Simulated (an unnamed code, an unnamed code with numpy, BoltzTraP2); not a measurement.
Records of electronic-structure calculations.

```xyz
3
Lattice="1.565 0.904 5.966 -1.565 0.904 5.966 0.000 -1.808 5.966" Properties=species:S:1:pos:R:3 pbc="T T T" subject="What limits the mobility in WS2 (Tungstenite)" method="DFT PBEsol+D4, scalar-relativistic, plane waves, PAW" program="unnamed code and the unnamed code with numpy post-processing" settings_of_one_run="cutoff 420 eV, 12×12×12 k-mesh, fixed occupations" cost="3 runs, 2.5 min in all on 2 threads of AMD EPYC 9R45, shared host (the runs of this entry)" notes="Two models stand side by side: the polaron model dresses the carrier and counts polar modes alone, while the relaxation-time model keeps the bare mass and adds acoustic and impurity scattering, so their mobilities need not agree. Hellwarth’s formula also reads low where kT is well under the phonon energy, by about 3kT/2ħω. These are closed-form models on parabolic, isotropic bands, good for trends. They leave out intervalley, optical deformation and piezoelectric scattering, so where polar coupling is weak the mobilities can be several times too high, for holes up to ten times. Semilocal functionals usually give gaps that are too small, and light masses that are too light along with them. Spin–orbit coupling is left out, which can shift and split bands of the heavier elements." electron_polaron="α = 0.00507, binding 0.243 meV, Hellwarth mobility (polar modes) 16000 cm²/Vs at 300 K" hole_polaron="α = 0.00563, binding 0.27 meV, Hellwarth mobility (polar modes) 11800 cm²/Vs at 300 K" electron_mobility_model_300_k_1e17_cm_minus3="1630 cm²/Vs" hole_mobility_model_300_k_1e17_cm_minus3="896 cm²/Vs" electron_hydrogenic_level="44.7 meV, effective-mass donor or acceptor, conductivity mass and static constant" electron_bohr_radius="13.2 Å" hole_hydrogenic_level="54.5 meV, effective-mass donor or acceptor, conductivity mass and static constant" hole_bohr_radius="10.8 Å" froehlich_estimate_of_the_gap_shift="-0.5 meV, zero-point, weak-coupling estimate" wannier_exciton_binding="24.8, 24.5 meV, with eps_inf and with eps_static"
W     1.565    0.904    5.955
S     0.000    0.000   13.489
S     0.000    0.000   10.352
```

[Launcher and loader lines and one remark on files are left out of these logs.]

[Logs are printed without paths, hosts, clocks, repeated set-up lines and the standing remarks that a program may print on its own settings, such as how far it seeks lower states.]

[Hosts, paths, dates, database ids (printed as entryN), source tags and the programs' standing remarks are cut or masked in the printed files.]
